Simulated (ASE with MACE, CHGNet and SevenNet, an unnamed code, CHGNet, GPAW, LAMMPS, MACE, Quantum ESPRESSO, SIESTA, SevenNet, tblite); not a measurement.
## 48Ga2O3-52ZnO (mol %) with crystalline order left by the classical run (93 atoms) in machine-learned potentials

Aim: run 48Ga2O3-52ZnO (mol %) with crystalline order left by the classical run (93 atoms) in machine-learned potentials and see how near its forces come to a plane-wave reference.

Program: ASE with MACE, CHGNet and SevenNet. Level of theory: the method is named at each step. Results are calculated unless marked as measured.

### 1. Set-up

The cell holds 93 atoms: 26 Ga, 14 Zn and 53 O. Cell: a = 10.069 Å, b = 10.069 Å, c = 10.069 Å, α = 90.0°, β = 90.0°, γ = 90.0°. 93 atoms (26 Fe, 14 Zn, 53 O) placed at random at 4.69 g/cm³, melted at 5000 K for 10 ps at fixed volume with the Morse and Coulomb pair potential with partial charges (Pedone, Malavasi, Menziani, Cormack and Segre, J. Phys. Chem. B 110, 11780 (2006)). Quenched from 5000 K to 300 K at 20 K/ps and fixed volume, held 10 ps at zero pressure, then minimised at fixed cell. Then Fe was replaced by Ga and the cell scaled by 1.005 (the potential has no terms for the new elements, so the cell is a start for a DFT relaxation).

The yardstick, on the same geometry:

```
method                                           : Kohn-Sham DFT, PBE, PAW, plane waves (unnamed code); cutoff 420 eV, Γ point, fermi-dirac smearing of 0.05 eV; PAW set soft_2
r.m.s. force component                           : 0.3635 eV/Å
longest force                                    : 1.381 eV/Å
pressure                                         : 4.147 GPa
gap (highest filled to lowest empty level) : 0.8332 eV
SCF cycles                                       : 10
time                                             : 25 s on 4 threads of Arm Neoverse V2, shared host
CPU time                                         : 96 s
```

### 2. MACE MP-0b3 medium potential

Method: machine-learned interatomic potential MACE MP-0b3 medium, trained on PBE(+U) plane-wave data.

Input file run.py:

```python
import numpy as np
from ase.io import read
import mlip  # loads the published weights by name

atoms = read("structure.xyz")
atoms.calc = mlip.calc("mace-mp-0b3-medium")
energy = atoms.get_potential_energy()
forces = atoms.get_forces()
print(f"energy {energy:.6f} eV")
print("forces (eV/A)")
for i, (a, f) in enumerate(zip(atoms, forces)):
    print(f"{i:4d} {a.symbol:2s} {f[0]:10.5f} {f[1]:10.5f} {f[2]:10.5f}")
stress = -atoms.get_stress(voigt=False) * 160.21766
print("stress (GPa, compression positive)")
for row in stress:
    print(" ".join(f"{x:10.4f}" for x in row))
```

Input file structure.xyz:

```xyz
93
Lattice="10.06936 0.00000 0.00000 0.00000 10.06936 0.00000 0.00000 0.00000 10.06936" Properties=species:S:1:pos:R:3 pbc="T T T"
Ga 6.19437 2.80563 10.04338
Ga 5.82261 2.15202 5.39909
Ga 3.46910 9.36984 6.90104
Ga 9.34557 1.30942 9.91540
Ga 2.80704 1.13723 4.40867
Ga 6.54508 0.27268 7.87645
Ga 1.52531 9.13512 9.08438
Ga 0.98176 3.82998 7.75794
Ga 6.42395 5.62857 9.46429
Ga 6.13204 7.52916 7.12025
Ga 0.98881 3.53082 2.64099
Ga 0.79125 1.01902 6.74687
Ga 3.09804 6.60560 6.36202
Ga 4.49315 0.09264 10.05617
Ga 8.30783 3.00409 7.73407
Ga 7.02660 0.69992 2.26198
Ga 9.12244 4.22591 0.76376
Ga 3.95665 7.42837 9.26019
Ga 0.81803 8.68684 4.89371
Ga 4.37554 2.85164 2.36388
Ga 3.92916 5.38378 1.22876
Ga 3.13046 3.90067 5.43292
Ga 3.77108 2.01498 7.71746
Ga 5.40503 9.30177 4.69776
Ga 8.53197 8.36633 9.61624
Ga 2.14145 2.19391 0.40972
Zn 0.48242 0.38616 2.21526
Zn 6.00365 4.78133 6.22971
Zn 3.02353 8.66609 2.30659
Zn 8.55946 5.72020 7.39051
Zn 3.73080 4.65406 8.45383
Zn 7.77002 7.30975 4.44905
Zn 6.32245 7.90787 1.67615
Zn 4.86431 6.31903 3.69022
Zn 1.70615 6.08723 3.46527
Zn 10.03643 7.59542 1.81802
Zn 8.93072 3.19098 4.80752
Zn 7.04926 4.03912 2.78055
Zn 0.98962 6.05098 9.98870
Zn 8.17411 0.18246 5.40020
O 3.18182 8.78824 0.33712
O 9.07259 8.65139 4.67621
O 4.27424 5.44611 5.27232
O 3.80058 1.53618 0.99586
O 0.01098 2.10651 8.14219
O 0.49149 5.67862 1.81742
O 2.06523 9.89677 5.61749
O 9.04782 3.64017 2.88266
O 5.93136 9.73294 1.13603
O 9.43570 4.08111 6.51971
O 5.16548 4.70662 2.60947
O 0.29533 9.45845 7.56652
O 5.38590 1.49510 8.89135
O 3.31181 6.73771 2.56587
O 1.00029 0.49733 0.25194
O 5.14121 8.93787 8.43933
[... 33 atom lines left out ...]
O 8.20280 7.93949 1.38272
O 2.64623 7.89901 7.84051
O 4.98826 4.18624 9.90926
O 0.30893 7.86226 9.90503
```

The run is started by

```sh
OMP_NUM_THREADS=1 python run.py > output.txt
```

Output:

```text
energy -506.250693 eV
forces (eV/A)
   0 Ga   -0.11624   -0.20347   -0.10251
   1 Ga   -0.19237   -0.19166    0.33891
   2 Ga    0.48355    0.23189    0.43479
   3 Ga   -0.44976   -0.56819   -0.05285
   4 Ga    0.08288   -0.42937   -0.30309
   5 Ga   -0.01722   -0.33287    0.11513
   6 Ga   -0.63997    0.59139   -1.05652
   7 Ga   -0.56779   -0.12059    0.20767
   8 Ga    0.24837   -0.06541    0.45295
   9 Ga   -0.13599    0.69362    0.27520
  10 Ga    0.26668   -0.38945    0.67922
  11 Ga   -0.76508   -0.53068   -0.19882
  12 Ga   -0.48027    0.71966   -0.44915
  13 Ga    0.31212   -0.04302   -0.08467
  14 Ga   -0.07646   -0.28051   -0.08064
  15 Ga   -0.30928   -0.12673   -0.59752
  16 Ga   -0.11108    0.59249   -0.21346
  17 Ga    0.22391    0.38402   -0.24411
  18 Ga    0.03257   -0.70572   -0.20066
  19 Ga   -0.70711    0.10511   -0.06409
  20 Ga   -0.13261    0.09119    0.28034
  21 Ga   -0.51279   -0.35438   -0.11356
  22 Ga   -0.48683   -0.65063   -0.39543
  23 Ga   -0.92713    0.19254   -0.02518
[...]
85 O     0.06696   -0.34738   -0.20814
  86 O     0.10474    0.04218    0.13492
  87 O    -0.14979   -0.11465   -0.39256
  88 O    -0.06751   -0.06938    0.02268
  89 O     0.42123    0.07129   -0.63333
  90 O    -0.04590   -0.62843    0.17016
  91 O     0.69532    0.46893    0.21035
  92 O    -0.15736    0.87794   -0.72236
stress (GPa, compression positive)
    2.3016    -0.2756    -1.9231
   -0.2756     8.9812    -0.5401
   -1.9231    -0.5401     2.9198
```

Hardware: 1 thread of Arm Neoverse V2, shared host.

Banners, paths, timers and routine set-up lines are dropped from the logs unmarked, and long logs keep their key lines alone; longer cuts are marked.

Compared with the plane-wave run:

| Property | Result |
| --- | --- |
| r.m.s. force component | 0.3662 eV/Å |
| r.m.s. difference of force components | 65.54 meV/Å |
| longest difference of force vectors | 325 meV/Å |
| force difference over r.m.s. force | 18.03 % |
| slope of forces against the reference's | 0.9912 |
| correlation of force components | 0.9839 |
| pressure | 4.734 GPa |
| pressure difference | 0.5871 GPa |

Length of the force difference by element (eV/Å):

```
element  atoms   mean  most
     Ga     26  0.097  0.16
      O     53   0.10  0.25
     Zn     14   0.11  0.33
```

Local excerpt of 11 atoms (numbers count through the whole input) about Zn32, picked at random; x, y, z are measured from there.

```
atom      x      y      z  distance (Å)  bonds     Fx     Fy  Fz (eV/Å)
Zn32   0.00   0.00   0.00          0.00      3   0.57   0.23       0.32
 O42   1.30   1.34   0.23          1.88      3   0.45  -0.39      -0.24
 O81  -0.57  -0.96   1.55          1.91      4   0.05   0.06       0.01
 O84  -1.66   0.52  -0.84          1.93      4  -0.02  -0.01       0.39
 O57  -0.94   1.83   1.92          2.81      4  -0.25  -0.11      -0.05
Ga24  -2.36   1.99   0.25          3.10      6  -0.93   0.19      -0.03
Zn40   0.40   2.94   0.95          3.12      5   1.07   0.37       0.24
Ga10  -1.64   0.22   2.67          3.14      6  -0.14   0.69       0.28
 O90   0.43   0.63  -3.07          3.16      3   0.42   0.07      -0.63
Zn34  -2.91  -0.99  -0.76          3.16      4  -0.17   0.06       0.29
Zn33  -1.45   0.60  -2.77          3.18      4   0.13   0.06      -0.52
```

Atoms are counted from 1 here, from 0 in the log.

Forces lie 18 % from the reference's.

### 3. CHGNet r2SCAN potential

Method: machine-learned interatomic potential CHGNet r2SCAN, trained on r2SCAN plane-wave data.

Edit run.py of step 2 so:

```diff
@@ -5,3 +5,3 @@
 atoms = read("structure.xyz")
-atoms.calc = mlip.calc("mace-mp-0b3-medium")
+atoms.calc = mlip.calc("chgnet-r2scan")
 energy = atoms.get_potential_energy()
```

structure.xyz is that of step 2.

Output:

```text
CHGNet vr2scan initialized with 412,525 parameters
CHGNet will run on cpu
energy -911.688110 eV
forces (eV/A)
   0 Ga   -0.09093   -0.17099   -0.01964
   1 Ga   -0.13554   -0.21465    0.19072
   2 Ga    0.19590    0.23569    0.33608
   3 Ga   -0.29636   -0.37003   -0.04787
   4 Ga    0.02715   -0.21827   -0.21049
   5 Ga   -0.07107   -0.22587    0.07408
   6 Ga   -0.59381    0.45015   -0.73163
   7 Ga   -0.39187   -0.11476    0.07705
   8 Ga    0.19095   -0.05653    0.23277
   9 Ga   -0.08109    0.42112    0.23735
  10 Ga    0.14259   -0.33195    0.43771
  11 Ga   -0.48746   -0.50039   -0.19497
  12 Ga   -0.32551    0.45799   -0.34729
  13 Ga    0.22924    0.04921   -0.17221
  14 Ga   -0.11447   -0.25413   -0.03590
  15 Ga   -0.18548   -0.00198   -0.39826
  16 Ga   -0.09869    0.25204   -0.26510
  17 Ga    0.23450    0.23782   -0.24423
  18 Ga   -0.02761   -0.44964   -0.19213
  19 Ga   -0.33691    0.23087   -0.05493
  20 Ga   -0.01960    0.03245    0.21979
  21 Ga   -0.28646   -0.23343    0.07745
  22 Ga   -0.31346   -0.54983   -0.41939
  23 Ga   -0.44101    0.06300   -0.05008
[...]
85 O    -0.03762   -0.26269   -0.20197
  86 O     0.04797   -0.05735    0.12745
  87 O    -0.17678   -0.04090   -0.17394
  88 O    -0.05656    0.03038    0.10932
  89 O     0.30586    0.09228   -0.49560
  90 O     0.08029   -0.34162    0.13975
  91 O     0.51810    0.34854    0.12952
  92 O    -0.04018    0.55510   -0.43693
stress (GPa, compression positive)
   -3.2434    -0.1859    -1.2734
   -0.1859     1.2627    -0.2343
   -1.2734    -0.2343    -2.8208
```

Hardware: 1 thread.

Compared with the plane-wave run:

```
r.m.s. force component                  : 0.2604 eV/Å
r.m.s. difference of force components   : 139 meV/Å
longest difference of force vectors     : 483.3 meV/Å
force difference over r.m.s. force      : 38.24 %
slope of forces against the reference's : 0.6835
correlation of force components         : 0.9541
pressure                                : -1.601 GPa
pressure difference                     : -5.748 GPa
```

Against the first run (18 %), the force difference from the reference is 38 %; this potential was trained at another functional than the reference's, which explains only part of so large a difference.

### 4. SevenNet l3i5 potential

Method: machine-learned interatomic potential SevenNet l3i5, trained on PBE(+U) plane-wave data.

Edit run.py of step 3 so:

```diff
@@ -5,3 +5,3 @@
 atoms = read("structure.xyz")
-atoms.calc = mlip.calc("chgnet-r2scan")
+atoms.calc = mlip.calc("7net-l3i5")
 energy = atoms.get_potential_energy()
```

structure.xyz is that of step 3.

Output:

```text
energy -506.093903 eV
forces (eV/A)
   0 Ga   -0.03341   -0.21419    0.03854
   1 Ga   -0.14877   -0.28638    0.34076
   2 Ga    0.50903    0.29042    0.57017
   3 Ga   -0.53315   -0.61792   -0.03156
   4 Ga    0.09817   -0.44297   -0.35235
   5 Ga    0.05094   -0.32175    0.11870
   6 Ga   -0.66892    0.54779   -0.98296
   7 Ga   -0.62149   -0.18960    0.25473
   8 Ga    0.34507   -0.07504    0.38377
   9 Ga   -0.20588    0.75811    0.39388
  10 Ga    0.33967   -0.42262    0.69268
  11 Ga   -0.85448   -0.47077   -0.19710
  12 Ga   -0.48723    0.66268   -0.50717
  13 Ga    0.44041   -0.06874    0.01572
  14 Ga   -0.08127   -0.26875   -0.02132
  15 Ga   -0.21049   -0.07132   -0.62525
  16 Ga   -0.18987    0.67326   -0.35318
  17 Ga    0.28074    0.40671   -0.29248
  18 Ga    0.05348   -0.77429   -0.33091
  19 Ga   -0.55094    0.18072   -0.10974
  20 Ga   -0.16607    0.17104    0.37824
  21 Ga   -0.42659   -0.37009   -0.10503
  22 Ga   -0.46671   -0.71720   -0.51465
  23 Ga   -0.84051    0.22962   -0.19773
[...]
85 O     0.02155   -0.34979   -0.34997
  86 O     0.14586    0.02121    0.12815
  87 O    -0.08281   -0.18183   -0.33126
  88 O    -0.03106   -0.05314    0.01742
  89 O     0.31464    0.06431   -0.57814
  90 O    -0.08701   -0.59033    0.10532
  91 O     0.61326    0.46666    0.09512
  92 O    -0.02719    0.94127   -0.71262
stress (GPa, compression positive)
    2.0382    -0.2237    -2.2095
   -0.2237     9.2393    -0.5788
   -2.2095    -0.5788     2.7212
```

Compared with the plane-wave run:

- r.m.s. force component: 0.3644 eV/Å
- r.m.s. difference of force components: 52.97 meV/Å
- longest difference of force vectors: 273 meV/Å
- force difference over r.m.s. force: 14.57 %
- slope of forces against the reference's: 0.992
- correlation of force components: 0.9894
- pressure: 4.666 GPa
- pressure difference: 0.5191 GPa

Against the first run (18 %), the force difference from the reference is 15 %.

### 5. Side by side

Differences are against the plane-wave reference, forces as r.m.s. over components; share is that over the reference's r.m.s. force, slope the least-squares factor from reference forces to these. Total energies of different programs have different zeros and aren't compared.

```
                         run  Δ force, r.m.s. (meV/Å)  share (%)  slope  Δ pressure (GPa)  cores  CPU time  memory (GiB)
                   reference                        -          -      -                 -      4      96 s           1.7
MACE MP-0b3 medium potential                     65.5       18.0  0.991             0.587      1         -             -
     CHGNet r2SCAN potential                      139       38.2  0.683             -5.75      1         -             -
     SevenNet l3i5 potential                     53.0       14.6  0.992             0.519      1         -             -
```

CPU time is summed over cores on a shared host, where runs went side by side, so it is rough. Memory under MPI is the largest rank's times the ranks.

### 6. What came out

* nearest in forces: SevenNet l3i5 potential, 15 %

In words: Machine-learned potentials differ by 15 % (SevenNet l3i5 potential) to 38 % (CHGNet r2SCAN potential); they were trained on other programs' data, some at another functional. Machine-learned potentials mimic data converged in k, so the reference's own k-point error enters their differences. The quench rate of 20 K/ps is many orders above laboratory rates, so the cell is likely richer in defects and strain than a real sample. The network of bonds at the start is that of the classical potential that made the cell, and needn't be the one that DFT or experiment would give. The reference's stress is far from hydrostatic: its diagonal is 1.4, 8.9, 2.1 GPa, compression counted positive. The reference's pressure of 4.1 GPa belongs to a cell and atoms that aren't relaxed at this level. The electronic-structure runs sample only Γ, in a cell whose shortest periodic width is 10 Å.

[Also dropped from logs without a mark: logging warnings of Python, and SIESTA's first energy breakdown and zero terms.]

[Logs are printed without paths, hosts, clocks, repeated set-up lines and the standing remarks that a program may print on its own settings, such as how far it seeks lower states.]

[Hosts, paths, dates, database ids (printed as entryN), source tags and the programs' standing remarks are cut or masked in the printed files.]

[This study's Quantum ESPRESSO runs used version 7.5.]
